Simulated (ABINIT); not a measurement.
# Excitons of CaF2 (Fluorite): kernels and approximations, part 3 of 4

Aim: the absorption spectrum of CaF2 (Fluorite) with electron-hole interaction, and what each part of the kernel does.

ABINIT 10.8.3; PBE and many-body steps on it, plane waves. Known limits of the many-body steps: not at the basis limit; bindings not settled in the k mesh.

So far. Step 7 (Beyond Tamm-Dancoff): The lowest state lies at 9.370 eV, 1.143 eV under the direct gap. Step 9 (Dielectric constant by perturbation theory): The field response gives a mean ε∞ of 2.27, which the model screening below takes as its input.

### Step 10. Model screening

This step: Bethe-Salpeter equation on PBE with a scissors shift, plane waves, norm-conserving pseudopotentials.

run.abi

```
acell 3*1.0 Angstrom
rprim 
  0.000000000000 2.731000000000 2.731000000000
  2.731000000000 0.000000000000 2.731000000000
  2.731000000000 2.731000000000 -0.000000000000
ntypat 2
znucl 20 9
natom 3
typat 1 2 2
xred 
  0.000000000000 0.000000000000 0.000000000000
  0.250000000000 0.250000000000 0.250000000000
  0.750000000000 0.750000000000 0.750000000000
pp_dirpath "pseudos"
pseudos "Ca.upf, F.upf"
ecut 36
ngkpt 6 6 6
nshiftk 1
shiftk 0 0 0
kptopt 1
chksymbreak 0
istwfk *1
occopt 1
irdwfk 1
optdriver 99
bs_calctype 1
mbpt_sciss 2.928 eV
bs_loband 10
nband 15
bs_exchange_term 1
bs_coulomb_term 21
bs_coupling 0
bs_algorithm 2
bs_freq_mesh 0 17 0.1 eV
zcut 0.15 eV
ecuteps 4
ecutwfn 18
inclvkb 2
mdf_epsinf 2.27
irdden 1
bs_haydock_niter 300
bs_haydock_tol -0.02 0
indata_prefix "in"
outdata_prefix "out"
tmpdata_prefix "tmp"
```

Started as:

```bash
> OMP_NUM_THREADS=1 mpirun -n 4 abinit run.abi > log
```

Numbers of over 12 decimals in the logs are rounded to 6 here.

What it wrote:

```text
.Version 10.8.3 of ABINIT. v10.8.2 released Aug 2026.

 Symmetries : space group Fm -3 m (#225); Bravais cF (face-center cubic)
[... echo of the input left out ...]
== DATASET  1 ==================================================================
-   mpi_nproc: 4, omp_nthreads: 1 (-1 if OMP is not activated)

--- !DatasetInfo
iteration_state: {dtset: 1, }
dimensions: {natom: 3, nkpt: 16, mband: 15, nsppol: 1, nspinor: 1, nspden: 1, mpw: 1018, }
cutoff_energies: {ecut:  18.0, pawecutdg:  -1.0, }
[...]
0.1000   1.3265   0.0001   1.2512   0.0000   1.2951   0.0001
   0.2000   1.3266   0.0002   1.2513   0.0001   1.2952   0.0002
[...]
0.8000   1.3287   0.0008   1.2522   0.0004   1.2967   0.0006
   0.9000   1.3292   0.0009   1.2525   0.0004   1.2971   0.0007

== END DATASET(S) ==============================================================
================================================================================

 -outvars: echo values of variables after computation  --------
           etotal      0.0000000000E+00
            nband          15
             nkpt          16
          spgroup         225
 [... the other variables as echoed above ...]

 Calculation completed.
```

Wall time 82 s (4 MPI ranks of Arm Neoverse V2, shared host); peak memory 0.43 GiB; 5.5 min of CPU time.

Numbers from this step:

```
direct gap of the transition levels : 10.51 eV
transitions in the window           : 1944
Coulomb term of one mesh cell       : 0.8719 eV
```

The ε₂ has structure finer than the step of the table below, so its rows give means over 0.5 eV, whole bins alone (the curve runs from 0 to 16.9 eV). Peaks (eV: height): BSE 9.40: 2.02, 10.90: 1.57, 11.80: 1.64; no electron-hole interaction 11.30: 1.01, 12.90: 3.79; Kohn-Sham, no shift 8.40: 1.06, 10.00: 3.66.

Mean over the three Cartesian directions of q; broadening 0.15 eV; transition window only. Limits: finite bands, cutoff and mesh; exciton not shown settled in the k mesh. Table of ε₂ by photon energy; means over each step:

```
photon energy (eV)      BSE  no electron-hole interaction  Kohn-Sham, no shift
               0.5   3.8e-4                        2.2e-4               5.0e-4
               1.0   7.9e-4                        4.7e-4              0.00106
               1.5  0.00120                        7.3e-4              0.00164
               2.0  0.00168                        9.8e-4              0.00227
               2.5  0.00218                       0.00128              0.00298
               3.0  0.00275                       0.00157              0.00382
               3.5  0.00342                       0.00194              0.00485
               4.0  0.00424                       0.00232              0.00612
               4.5  0.00525                       0.00280              0.00775
               5.0  0.00652                       0.00330              0.00994
               5.5  0.00820                       0.00394               0.0131
               6.0   0.0105                       0.00472               0.0178
               6.5   0.0138                       0.00572               0.0260
               7.0   0.0189                       0.00695               0.0455
               7.5   0.0275                       0.00862                0.138
               8.0   0.0447                        0.0109                0.260
               8.5   0.0922                        0.0141                0.766
               9.0    0.433                        0.0192                0.647
               9.5     1.26                        0.0281                 1.62
              10.0     1.01                        0.0519                 3.11
              10.5     1.24                         0.150                 2.00
              11.0     1.42                         0.341                0.843
              11.5     1.51                         0.735                0.164
              12.0     1.42                         0.728               0.0714
              12.5    0.839                          1.87               0.0417
              13.0    0.334                          3.07               0.0276
              13.5   0.0829                          1.87               0.0197
              14.0   0.0405                         0.660               0.0148
              14.5   0.0256                         0.141               0.0115
              15.0   0.0181                        0.0655              0.00923
              15.5   0.0135                        0.0392              0.00752
              16.0   0.0105                        0.0264              0.00626
              16.5  0.00844                        0.0190              0.00530
```

### Step 11. Empty states on the mesh, 6×6×6 mesh, 27 bands

This step: DFT, PBE, plane waves, norm-conserving pseudopotentials.

run.abi

```
acell 3*1.0 Angstrom
rprim 
  0.000000000000 2.731000000000 2.731000000000
  2.731000000000 0.000000000000 2.731000000000
  2.731000000000 2.731000000000 -0.000000000000
ntypat 2
znucl 20 9
natom 3
typat 1 2 2
xred 
  0.000000000000 0.000000000000 0.000000000000
  0.250000000000 0.250000000000 0.250000000000
  0.750000000000 0.750000000000 0.750000000000
pp_dirpath "pseudos"
pseudos "Ca.upf, F.upf"
ecut 36
ngkpt 6 6 6
nshiftk 1
shiftk 0.11 0.21 0.31
kptopt 3
chksymbreak 0
iscf -2
irdden 1
istwfk *1
nband 27
nbdbuf 4
tolwfr 1e-09
nstep 60
prtvol 0
indata_prefix "in"
outdata_prefix "out"
tmpdata_prefix "tmp"
```

What it wrote:

```text
.Version 10.8.3 of ABINIT. v10.8.2 released Aug 2026.

 Symmetries : space group Fm -3 m (#225); Bravais cF (face-center cubic)
[... echo of the input left out ...]
== DATASET  1 ==================================================================
-   mpi_nproc: 4, omp_nthreads: 1 (-1 if OMP is not activated)

--- !DatasetInfo
iteration_state: {dtset: 1, }
dimensions: {natom: 3, nkpt: 216, mband: 27, nsppol: 1, nspinor: 1, nspden: 1, mpw: 2848, }
cutoff_energies: {ecut:  36.0, pawecutdg:  -1.0, }
[...]
-0.03158    0.03380    0.03490    0.03520    0.31586    0.38214    0.38252    0.45646
   0.45695    0.45700    0.66578    0.66912    0.67035    0.89067    0.90971    0.91184
   0.98011    0.98113    0.98158
 prteigrs : prtvol=0 or 1, do not print more k-points.

== END DATASET(S) ==============================================================
================================================================================

 -outvars: echo values of variables after computation  --------
            nband          27
             nkpt         216
          spgroup         225
 [... the other variables as echoed above ...]

 Calculation completed.
```

The job ended after 52 s (4 MPI ranks; peak memory 0.5 GiB).

Numbers from this step:

```
gap                                                           : 7.389 eV
k of the valence top                                          : -0.4817, -0.465, 0.0517
k of the conduction bottom                                    : 0.0183, 0.035, 0.0517
least direct gap                                              : 7.637 eV
k points computed                                             : 216
lowest point of the top converged band, above the valence top : 21.12 eV
```

On this mesh the gap is 7.389 eV.

### Step 12. Shifted k mesh (6×6×6)

This step: Bethe-Salpeter equation on PBE with a scissors shift, plane waves, norm-conserving pseudopotentials.

run.abi: that of step 11 with these lines changed.

```diff
@@ -21,10 +21,23 @@
 chksymbreak 0
-iscf -2
+istwfk *1
+occopt 1
+irdwfk 1
+optdriver 99
+bs_calctype 1
+mbpt_sciss 2.928 eV
+bs_loband 7
+nband 17
+bs_exchange_term 1
+bs_coulomb_term 21
+bs_coupling 0
+bs_algorithm 2
+bs_freq_mesh 0 17 0.1 eV
+zcut 0.15 eV
+ecuteps 3
+ecutwfn 18
+inclvkb 2
+mdf_epsinf 2.27
 irdden 1
-istwfk *1
-nband 27
-nbdbuf 4
-tolwfr 1e-09
-nstep 60
-prtvol 0
+bs_haydock_niter 300
+bs_haydock_tol -0.02 0
 indata_prefix "in"
```

What it wrote:

```text
.Version 10.8.3 of ABINIT. v10.8.2 released Aug 2026.

 Symmetries : space group Fm -3 m (#225); Bravais cF (face-center cubic)
[... echo of the input left out ...]
== DATASET  1 ==================================================================
-   mpi_nproc: 4, omp_nthreads: 1 (-1 if OMP is not activated)

--- !DatasetInfo
iteration_state: {dtset: 1, }
dimensions: {natom: 3, nkpt: 216, mband: 17, nsppol: 1, nspinor: 1, nspden: 1, mpw: 1018, }
cutoff_energies: {ecut:  18.0, pawecutdg:  -1.0, }
[...]
0.1000   1.7009   0.0002   1.5478   0.0001   1.7045   0.0002
   0.2000   1.7011   0.0004   1.5479   0.0002   1.7047   0.0004
[...]
0.8000   1.7050   0.0016   1.5497   0.0007   1.7087   0.0016
   0.9000   1.7061   0.0018   1.5503   0.0008   1.7098   0.0018

== END DATASET(S) ==============================================================
================================================================================

 -outvars: echo values of variables after computation  --------
           etotal      0.0000000000E+00
            nband          17
             nkpt         216
          spgroup         225
 [... the other variables as echoed above ...]

 Calculation completed.
```

Run time: 4.4 min. Hardware: 4 MPI ranks; peak memory 1.9 GiB.

Numbers from this step:

| Quantity | Value |
| --- | --- |
| direct gap of the transition levels | 10.56 eV |
| transitions in the window | 6480 |
| Coulomb term of one mesh cell | 0.8719 eV |

### Step 13. Empty states on the mesh, 10×10×10 mesh, 27 bands

This step: DFT, PBE, plane waves, norm-conserving pseudopotentials.

run.abi

```
acell 3*1.0 Angstrom
rprim 
  0.000000000000 2.731000000000 2.731000000000
  2.731000000000 0.000000000000 2.731000000000
  2.731000000000 2.731000000000 -0.000000000000
ntypat 2
znucl 20 9
natom 3
typat 1 2 2
xred 
  0.000000000000 0.000000000000 0.000000000000
  0.250000000000 0.250000000000 0.250000000000
  0.750000000000 0.750000000000 0.750000000000
pp_dirpath "pseudos"
pseudos "Ca.upf, F.upf"
ecut 36
ngkpt 10 10 10
nshiftk 1
shiftk 0.11 0.21 0.31
kptopt 3
chksymbreak 0
iscf -2
irdden 1
istwfk *1
nband 27
nbdbuf 4
tolwfr 1e-09
nstep 60
prtvol 0
indata_prefix "in"
outdata_prefix "out"
tmpdata_prefix "tmp"
```

What it wrote:

```text
.Version 10.8.3 of ABINIT. v10.8.2 released Aug 2026.

 Symmetries : space group Fm -3 m (#225); Bravais cF (face-center cubic)
[... echo of the input left out ...]
== DATASET  1 ==================================================================
-   mpi_nproc: 4, omp_nthreads: 1 (-1 if OMP is not activated)

--- !DatasetInfo
iteration_state: {dtset: 1, }
dimensions: {natom: 3, nkpt: 1000, mband: 27, nsppol: 1, nspinor: 1, nspden: 1, mpw: 2854, }
cutoff_energies: {ecut:  36.0, pawecutdg:  -1.0, }
[...]
-0.03209    0.03467    0.03507    0.03518    0.31461    0.38216    0.38230    0.45692
   0.45711    0.45713    0.66760    0.66883    0.66927    0.88765    0.91199    0.91280
   0.98120    0.98158    0.98172
 prteigrs : prtvol=0 or 1, do not print more k-points.

== END DATASET(S) ==============================================================
================================================================================

 -outvars: echo values of variables after computation  --------
            nband          27
             nkpt        1000
          spgroup         225
 [... the other variables as echoed above ...]

 Calculation completed.
```

Elapsed: 4 min, on 4 MPI ranks; peak memory 1.4 GiB.

Numbers from this step:

```
gap                                                           : 7.352 eV
k of the valence top                                          : -0.489, -0.479, 0.031
k of the conduction bottom                                    : 0.011, 0.021, 0.031
least direct gap                                              : 7.604 eV
k points computed                                             : 1000
lowest point of the top converged band, above the valence top : 21.04 eV
```

On this mesh the gap is 7.352 eV.

### Step 14. Denser, shifted k mesh (10×10×10)

This step: Bethe-Salpeter equation on PBE with a scissors shift, plane waves, norm-conserving pseudopotentials.

run.abi: that of step 13 with these lines changed.

```diff
@@ -21,10 +21,23 @@
 chksymbreak 0
-iscf -2
+istwfk *1
+occopt 1
+irdwfk 1
+optdriver 99
+bs_calctype 1
+mbpt_sciss 2.928 eV
+bs_loband 10
+nband 14
+bs_exchange_term 1
+bs_coulomb_term 21
+bs_coupling 0
+bs_algorithm 2
+bs_freq_mesh 0 17 0.1 eV
+zcut 0.15 eV
+ecuteps 3
+ecutwfn 18
+inclvkb 2
+mdf_epsinf 2.27
 irdden 1
-istwfk *1
-nband 27
-nbdbuf 4
-tolwfr 1e-09
-nstep 60
-prtvol 0
+bs_haydock_niter 300
+bs_haydock_tol -0.02 0
 indata_prefix "in"
```

What it wrote:

```text
.Version 10.8.3 of ABINIT. v10.8.2 released Aug 2026.

 Symmetries : space group Fm -3 m (#225); Bravais cF (face-center cubic)
[... echo of the input left out ...]
== DATASET  1 ==================================================================
-   mpi_nproc: 4, omp_nthreads: 1 (-1 if OMP is not activated)

--- !DatasetInfo
iteration_state: {dtset: 1, }
dimensions: {natom: 3, nkpt: 1000, mband: 14, nsppol: 1, nspinor: 1, nspden: 1, mpw: 1018, }
cutoff_energies: {ecut:  18.0, pawecutdg:  -1.0, }
[...]
0.1000   1.1812   0.0001   1.1381   0.0000   1.1606   0.0000
   0.2000   1.1813   0.0001   1.1382   0.0001   1.1607   0.0001
[...]
0.8000   1.1826   0.0005   1.1387   0.0002   1.1615   0.0004
   0.9000   1.1829   0.0006   1.1389   0.0002   1.1618   0.0004

== END DATASET(S) ==============================================================
================================================================================

 -outvars: echo values of variables after computation  --------
           etotal      0.0000000000E+00
            nband          14
             nkpt        1000
          spgroup         225
 [... the other variables as echoed above ...]

 Calculation completed.
```

Run time: 4.8 min. Hardware: 4 MPI ranks; peak memory 6.1 GiB.

This step gave:

```
direct gap of the transition levels : 10.53 eV
transitions in the window           : 6000
Coulomb term of one mesh cell       : 0.5231 eV
```

[end of part 3 of 4]

[Paths, hosts, dates, memory and timing lines, banners, echoed tables and standing remarks are left out of the program output.]

[Logs are printed without paths, hosts, clocks, repeated set-up lines and the standing remarks that a program may print on its own settings, such as how far it seeks lower states.]

[Runs of the session that timed out or met a known fault of the program may be left out.]

[Hosts, paths, dates, database ids (printed as entryN), source tags and the programs' standing remarks are cut or masked in the printed files.]

[G0W0 gaps are taken among the corrected bands and points alone; a level outside them can change the order at an edge.]

[Where the unnamed code stands beside ABINIT at settings called matched, ABINIT's density can come from a denser mesh and the files from another edition; pairs whose starting gaps differed by over 0.03 eV were left out, so agreement reads better than it is.]
